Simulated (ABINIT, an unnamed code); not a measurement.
# H (I4/mmm): elastic constants by linear response, part 2 of 3

Wanted: the second derivatives of the energy of H (I4/mmm) by strain, field and displacement.

ABINIT 10.8.3; DFT LDA, scalar-relativistic, plane waves, PseudoDojo norm-conserving pseudopotentials.

So far. Step 5 (Zone-centre response): The acoustic modes at Γ come out as far as 0.3 cm⁻¹ from zero, where they should vanish, a small numerical error; the Born charges miss their sum rule by 4.2e-6 e, which is good. The relaxed cell has a = 2.815, c = 3.861 Å (conventional setting).

**6. Modes with the sum rule**

anaddb reads the merged derivatives and imposes the acoustic sum rule. Relaxed-ion constants follow from the clamped ones, the internal strain and the force constants.

anaddb.abi reads:

```
ddb_filepath "gamma_DDB"
output_file "anaddb.abo"
outdata_prefix "anaddb"
asr 1
chneut 1
enunit 2
eivec 1
nph1l 1
qph1l 0.0 0.0 0.0 1.0
dieflag 3
nph2l 3
qph2l 
    1.0 0.0 0.0 0.0
    0.0 0.0 1.0 0.0
    1.0 1.0 1.0 0.0
elaflag 3
instrflag 1
```

mrgddb.in reads:

```
gamma_DDB
merged
2
dfpt_gammao_DS2_DDB
gso_DDB
```

Launch:

```sh
> mrgddb < mrgddb.in > mrgddb.log
> OMP_NUM_THREADS=1 anaddb anaddb.abi > anaddb.log
```

anaddb.abo, the main output file:

```text
[banners, grids, parts of the stress and lines that vanish by symmetry left out]
-outvars_anaddb: echo values of input variables ----------------------

 Flags :
[...]
Dielectric Tensor and Effective Charges
[...]
Effective charge tensors after
[...]
Phonon wavevector (reduced coordinates) :  0.00000  0.00000  0.00000
 Phonon energies in Hartree :
[...]
Phonon energies in meV     :
-  0.000000E+00  0.000000E+00  0.000000E+00  2.672077E+01  2.672077E+01
-  5.052814E+02
 Phonon frequencies in cm-1    :
-  0.000000E+00  0.000000E+00  0.000000E+00  2.155176E+02  2.155176E+02
-  4.075369E+03
 Phonon frequencies in Thz     :
-  0.000000E+00  0.000000E+00  0.000000E+00  6.461054E+00  6.461054E+00
-  1.221765E+02
 Phonon energies in Kelvin  :
-  0.000000E+00  0.000000E+00  0.000000E+00  3.100817E+02  3.100817E+02
-  5.863547E+03
[...]
-  1  0.00000000E+00  1.23566745E-04  1.64958777E-02
-     0.00000000E+00  0.00000000E+00  0.00000000E+00
-  2  0.00000000E+00  1.23566745E-04  1.64958777E-02
-     0.00000000E+00  0.00000000E+00  0.00000000E+00
[...]
-  1  3.54086886E-07  1.64958776E-02 -1.23566745E-04
-     0.00000000E+00  0.00000000E+00  0.00000000E+00
-  2  3.54086886E-07  1.64958776E-02 -1.23566745E-04
-     0.00000000E+00  0.00000000E+00  0.00000000E+00
[...]
-  1  1.64963404E-02 -3.54091879E-07  0.00000000E+00
-     0.00000000E+00  0.00000000E+00  0.00000000E+00
-  2  1.64963404E-02 -3.54091879E-07  0.00000000E+00
-     0.00000000E+00  0.00000000E+00  0.00000000E+00
[...]
-  1  9.01945124E-05 -1.64960939E-02  0.00000000E+00
-     0.00000000E+00  0.00000000E+00  0.00000000E+00
-  2 -9.01945124E-05  1.64960939E-02  0.00000000E+00
-     0.00000000E+00  0.00000000E+00  0.00000000E+00
[...]
-  1  1.64960939E-02  9.01945124E-05  0.00000000E+00
-     0.00000000E+00  0.00000000E+00  0.00000000E+00
-  2 -1.64960939E-02 -9.01945124E-05  0.00000000E+00
-     0.00000000E+00  0.00000000E+00  0.00000000E+00
[...]
-     1          0.000000     0.000000     0.000000     0.000000
-     2          0.000000     0.000000     0.000000     0.000000
-     3          0.000000     0.000000     0.000000     0.000000
-     4          0.000000     0.000000     0.000000     0.000000
-     5          0.000000     0.000000     0.000000     0.000000
[...]
-   1     Real    0.0000E+00  0.0000E+00  0.0000E+00  0.0000E+00  0.0000E+00  0.0000E+00  0.0000E+00
[...]
-   2     Real    0.0000E+00  0.0000E+00  0.0000E+00  0.0000E+00  0.0000E+00  0.0000E+00  0.0000E+00
[...]
-   3     Real    0.0000E+00  0.0000E+00  0.0000E+00  0.0000E+00  0.0000E+00  0.0000E+00  0.0000E+00
[...]
-   4     Real    0.0000E+00  0.0000E+00  0.0000E+00  0.0000E+00  0.0000E+00  0.0000E+00  0.0000E+00
[...]
-   5     Real    0.0000E+00  0.0000E+00  0.0000E+00  0.0000E+00  0.0000E+00  0.0000E+00  0.0000E+00
[...]
Phonon at Gamma, with non-analyticity in the
[...]
Phonon energies in Hartree :
[...]
Phonon energies in meV     :
-  0.000000E+00  0.000000E+00  0.000000E+00  2.672077E+01  2.672077E+01
-  5.052814E+02
 Phonon frequencies in cm-1    :
-  0.000000E+00  0.000000E+00  0.000000E+00  2.155176E+02  2.155176E+02
-  4.075369E+03
 Phonon frequencies in Thz     :
-  0.000000E+00  0.000000E+00  0.000000E+00  6.461054E+00  6.461054E+00
-  1.221765E+02
 Phonon energies in Kelvin  :
-  0.000000E+00  0.000000E+00  0.000000E+00  3.100817E+02  3.100817E+02
-  5.863547E+03
[...]
-  1  0.00000000E+00  1.23566745E-04  1.64958777E-02
-     0.00000000E+00  0.00000000E+00  0.00000000E+00
-  2  0.00000000E+00  1.23566745E-04  1.64958777E-02
-     0.00000000E+00  0.00000000E+00  0.00000000E+00
[...]
-  1  3.54086886E-07  1.64958776E-02 -1.23566745E-04
-     0.00000000E+00  0.00000000E+00  0.00000000E+00
-  2  3.54086886E-07  1.64958776E-02 -1.23566745E-04
-     0.00000000E+00  0.00000000E+00  0.00000000E+00
[...]
Phonon at Gamma, with non-analyticity in the
[...]
Phonon energies in Hartree :
[...]
Phonon energies in meV     :
-  0.000000E+00  0.000000E+00  0.000000E+00  2.672077E+01  2.672077E+01
-  5.052814E+02
 Phonon frequencies in cm-1    :
-  0.000000E+00  0.000000E+00  0.000000E+00  2.155176E+02  2.155176E+02
-  4.075369E+03
 Phonon frequencies in Thz     :
-  0.000000E+00  0.000000E+00  0.000000E+00  6.461054E+00  6.461054E+00
-  1.221765E+02
 Phonon energies in Kelvin  :
-  0.000000E+00  0.000000E+00  0.000000E+00  3.100817E+02  3.100817E+02
-  5.863547E+03
[...]
Phonon at Gamma, with non-analyticity in the
[...]
Phonon energies in Hartree :
[...]
Phonon energies in meV     :
-  0.000000E+00  0.000000E+00  0.000000E+00  2.672077E+01  2.672077E+01
-  5.052814E+02
 Phonon frequencies in cm-1    :
-  0.000000E+00  0.000000E+00  0.000000E+00  2.155176E+02  2.155176E+02
-  4.075369E+03
 Phonon frequencies in Thz     :
-  0.000000E+00  0.000000E+00  0.000000E+00  6.461054E+00  6.461054E+00
-  1.221765E+02
 Phonon energies in Kelvin  :
-  0.000000E+00  0.000000E+00  0.000000E+00  3.100817E+02  3.100817E+02
-  5.863547E+03
[...]
-  1  3.54086886E-07  1.64958776E-02 -1.23566745E-04
-     0.00000000E+00  0.00000000E+00  0.00000000E+00
-  2  3.54086886E-07  1.64958776E-02 -1.23566745E-04
-     0.00000000E+00  0.00000000E+00  0.00000000E+00
[...]
-  1  1.64963404E-02 -3.54091879E-07  0.00000000E+00
-     0.00000000E+00  0.00000000E+00  0.00000000E+00
-  2  1.64963404E-02 -3.54091879E-07  0.00000000E+00
-     0.00000000E+00  0.00000000E+00  0.00000000E+00
[...]
-  1  9.01945124E-05 -1.64960939E-02  0.00000000E+00
-     0.00000000E+00  0.00000000E+00  0.00000000E+00
-  2 -9.01945124E-05  1.64960939E-02  0.00000000E+00
-     0.00000000E+00  0.00000000E+00  0.00000000E+00
[...]
-  1  1.64960939E-02  9.01945124E-05  0.00000000E+00
-     0.00000000E+00  0.00000000E+00  0.00000000E+00
-  2 -1.64960939E-02 -9.01945124E-05  0.00000000E+00
-     0.00000000E+00  0.00000000E+00  0.00000000E+00
[...]
Direction                     Dielectric constant
[...]
Elastic Tensor (clamped ion) (unit:10^2GP):
[...]
Elastic Tensor (relaxed ion) (unit:10^2GP):
[...]
0.0000000  -0.0000000   0.0000000  -0.0000000  15.3728873   0.0000003
  -0.0000002  -0.0000003   0.0000002   0.0000000   0.0000003  30.6785936
-
```

This step gave:

* miss of the charge sum rule: 4.00e-6 e

No LO-TO term; unit eigenvectors of the mass-weighted matrix, from anaddb's displacements. Modes at Γ:

```csv
mode,frequency (cm⁻¹)
1,0.0
2,0.0
3,0.0
4,215.5
5,215.5
6,4075.4
```

Displacements in mode 4 (215.5 cm⁻¹), the largest set to 1:
```
H1   0.01 -1.00  0.00
H2  -0.01  1.00  0.00
```

Displacements in mode 6 (4075.4 cm⁻¹), the largest set to 1:
```
H1   0.00  0.00  1.00
H2   0.00  0.00 -1.00
```

The elastic tensors in this log are not taken as results: a check by finite strains did not confirm the stiffness within 3 %.

The rule moves no optical mode by more than 0.1 cm⁻¹.

**7. Sum rules set otherwise (asr 0)**

Without the rule the raw error of the acoustic modes shows.

anaddb.abi, as its differences from that of step 6:

```diff
@@ -3,4 +3,4 @@
 outdata_prefix "anaddb"
-asr 1
-chneut 1
+asr 0
+chneut 0
 enunit 2
```

mrgddb.in is that of step 6.

anaddb.abo, the main output file:

```text
[banners, grids, parts of the stress and lines that vanish by symmetry left out]
-outvars_anaddb: echo values of input variables ----------------------

 Flags :
[...]
Dielectric Tensor and Effective Charges
[...]
Effective charge tensors after
[...]
Phonon wavevector (reduced coordinates) :  0.00000  0.00000  0.00000
 Phonon energies in Hartree :
[...]
Phonon energies in meV     :
- -3.691685E-02 -3.691680E-02  3.431760E-02  2.672075E+01  2.672075E+01
-  5.052814E+02
 Phonon frequencies in cm-1    :
- -2.977545E-01 -2.977540E-01  2.767901E-01  2.155174E+02  2.155174E+02
-  4.075369E+03
 Phonon frequencies in Thz     :
- -8.926455E-03 -8.926442E-03  8.297958E-03  6.461048E+00  6.461048E+00
-  1.221765E+02
 Phonon energies in Kelvin  :
- -4.284023E-01 -4.284016E-01  3.982392E-01  3.100814E+02  3.100814E+02
-  5.863547E+03
[...]
-  1  8.01707575E-05  1.64961456E-02  0.00000000E+00
-     0.00000000E+00  0.00000000E+00  0.00000000E+00
-  2  8.01707575E-05  1.64961456E-02  0.00000000E+00
-     0.00000000E+00  0.00000000E+00  0.00000000E+00
[...]
-  1  1.64961456E-02 -8.01707575E-05  0.00000000E+00
-     0.00000000E+00  0.00000000E+00  0.00000000E+00
-  2  1.64961456E-02 -8.01707575E-05  0.00000000E+00
-     0.00000000E+00  0.00000000E+00  0.00000000E+00
[...]
-  1  2.18958932E-05 -1.64963259E-02  0.00000000E+00
-     0.00000000E+00  0.00000000E+00  0.00000000E+00
-  2 -2.18958932E-05  1.64963259E-02  0.00000000E+00
-     0.00000000E+00  0.00000000E+00  0.00000000E+00
[...]
-  1  1.64963259E-02  2.18958932E-05  0.00000000E+00
-     0.00000000E+00  0.00000000E+00  0.00000000E+00
-  2 -1.64963259E-02 -2.18958932E-05  0.00000000E+00
-     0.00000000E+00  0.00000000E+00  0.00000000E+00
[...]
-     1          0.000000     0.000003    -0.000000     0.000003
-     2          0.000003    -0.000000    -0.000000     0.000003
[...]
-     4          0.000000    -0.000000     0.000000     0.000000
-     5          0.000000     0.000000    -0.000000     0.000000
[...]
-   1     Real    0.0000E+00  0.0000E+00  0.0000E+00  0.0000E+00  0.0000E+00  0.0000E+00  0.0000E+00
[...]
-   2     Real    0.0000E+00  0.0000E+00  0.0000E+00  0.0000E+00  0.0000E+00  0.0000E+00  0.0000E+00
[...]
-   4     Real    0.0000E+00  0.0000E+00  0.0000E+00  0.0000E+00  0.0000E+00  0.0000E+00  0.0000E+00
[...]
-   5     Real    0.0000E+00  0.0000E+00  0.0000E+00  0.0000E+00  0.0000E+00  0.0000E+00  0.0000E+00
[...]
Phonon at Gamma, with non-analyticity in the
[...]
Phonon energies in Hartree :
[...]
Phonon energies in meV     :
- -3.691685E-02 -3.691364E-02  3.431760E-02  2.672075E+01  2.672075E+01
-  5.052814E+02
 Phonon frequencies in cm-1    :
- -2.977545E-01 -2.977286E-01  2.767901E-01  2.155174E+02  2.155174E+02
-  4.075369E+03
 Phonon frequencies in Thz     :
- -8.926455E-03 -8.925680E-03  8.297958E-03  6.461048E+00  6.461048E+00
-  1.221765E+02
 Phonon energies in Kelvin  :
- -4.284023E-01 -4.283651E-01  3.982392E-01  3.100814E+02  3.100814E+02
-  5.863547E+03
[...]
-  1  1.37707523E-06  1.64963404E-02  0.00000000E+00
-     0.00000000E+00  0.00000000E+00  0.00000000E+00
-  2  1.37707523E-06  1.64963404E-02  0.00000000E+00
-     0.00000000E+00  0.00000000E+00  0.00000000E+00
[...]
-  1  1.64963404E-02 -1.37707523E-06  0.00000000E+00
-     0.00000000E+00  0.00000000E+00  0.00000000E+00
-  2  1.64963404E-02 -1.37707523E-06  0.00000000E+00
-     0.00000000E+00  0.00000000E+00  0.00000000E+00
[...]
-  1  2.19446850E-05 -1.64963259E-02  0.00000000E+00
-     0.00000000E+00  0.00000000E+00  0.00000000E+00
-  2 -2.19446850E-05  1.64963259E-02  0.00000000E+00
-     0.00000000E+00  0.00000000E+00  0.00000000E+00
[...]
Phonon at Gamma, with non-analyticity in the
[...]
Phonon energies in Hartree :
[...]
Phonon energies in meV     :
- -3.691685E-02 -3.691680E-02  3.431801E-02  2.672075E+01  2.672075E+01
-  5.052814E+02
 Phonon frequencies in cm-1    :
- -2.977545E-01 -2.977540E-01  2.767935E-01  2.155174E+02  2.155174E+02
-  4.075369E+03
 Phonon frequencies in Thz     :
- -8.926455E-03 -8.926442E-03  8.298059E-03  6.461048E+00  6.461048E+00
-  1.221765E+02
 Phonon energies in Kelvin  :
- -4.284023E-01 -4.284016E-01  3.982440E-01  3.100814E+02  3.100814E+02
-  5.863547E+03
[...]
Phonon at Gamma, with non-analyticity in the
[...]
Phonon energies in Hartree :
[...]
Phonon energies in meV     :
- -3.691682E-02 -3.691487E-02  3.431776E-02  2.672075E+01  2.672075E+01
-  5.052814E+02
 Phonon frequencies in cm-1    :
- -2.977543E-01 -2.977385E-01  2.767914E-01  2.155174E+02  2.155174E+02
-  4.075369E+03
 Phonon frequencies in Thz     :
- -8.926449E-03 -8.925975E-03  8.297997E-03  6.461048E+00  6.461048E+00
-  1.221765E+02
 Phonon energies in Kelvin  :
- -4.284020E-01 -4.283792E-01  3.982410E-01  3.100814E+02  3.100814E+02
-  5.863547E+03
[...]
-  1  1.14994777E-02 -1.18275636E-02  0.00000000E+00
-     0.00000000E+00  0.00000000E+00  0.00000000E+00
-  2  1.14994777E-02 -1.18275636E-02  0.00000000E+00
-     0.00000000E+00  0.00000000E+00  0.00000000E+00
[...]
-  1  1.18275636E-02  1.14994777E-02  2.56829995E-07
-     0.00000000E+00  0.00000000E+00  0.00000000E+00
-  2  1.18275636E-02  1.14994777E-02  2.56829995E-07
-     0.00000000E+00  0.00000000E+00  0.00000000E+00
[...]
-  1  2.17932522E-05 -1.64963261E-02  0.00000000E+00
-     0.00000000E+00  0.00000000E+00  0.00000000E+00
-  2 -2.17932522E-05  1.64963261E-02  0.00000000E+00
-     0.00000000E+00  0.00000000E+00  0.00000000E+00
[...]
-  1  1.64963261E-02  2.17932522E-05  0.00000000E+00
-     0.00000000E+00  0.00000000E+00  0.00000000E+00
-  2 -1.64963261E-02 -2.17932522E-05  0.00000000E+00
-     0.00000000E+00  0.00000000E+00  0.00000000E+00
[...]
Direction                     Dielectric constant
[...]
Elastic Tensor (clamped ion) (unit:10^2GP):
[...]
Elastic Tensor (relaxed ion) (unit:10^2GP):
[...]
0.0000000  -0.0000000   0.0000000  -0.0000000  15.3728899   0.0000003
  -0.0000002  -0.0000003   0.0000002   0.0000000   0.0000003  30.6785936
-
```

Zone-centre frequencies as printed; negative means imaginary. Modes:

```csv
mode,frequency (cm⁻¹)
1,-0.3
2,-0.3
3,0.28
4,215.5
5,215.5
6,4075
```

The elastic tensors in this log are not taken as results: a check by finite strains did not confirm the stiffness within 3 %.

(Continued in part 3 of 3.)

[Host names and launcher messages were left out of these logs when they were recorded.]

[Logs are printed without paths, hosts, clocks, repeated set-up lines and the standing remarks that a program may print on its own settings, such as how far it seeks lower states.]

[Hosts, paths, dates, database ids (printed as entryN), source tags and the programs' standing remarks are cut or masked in the printed files.]
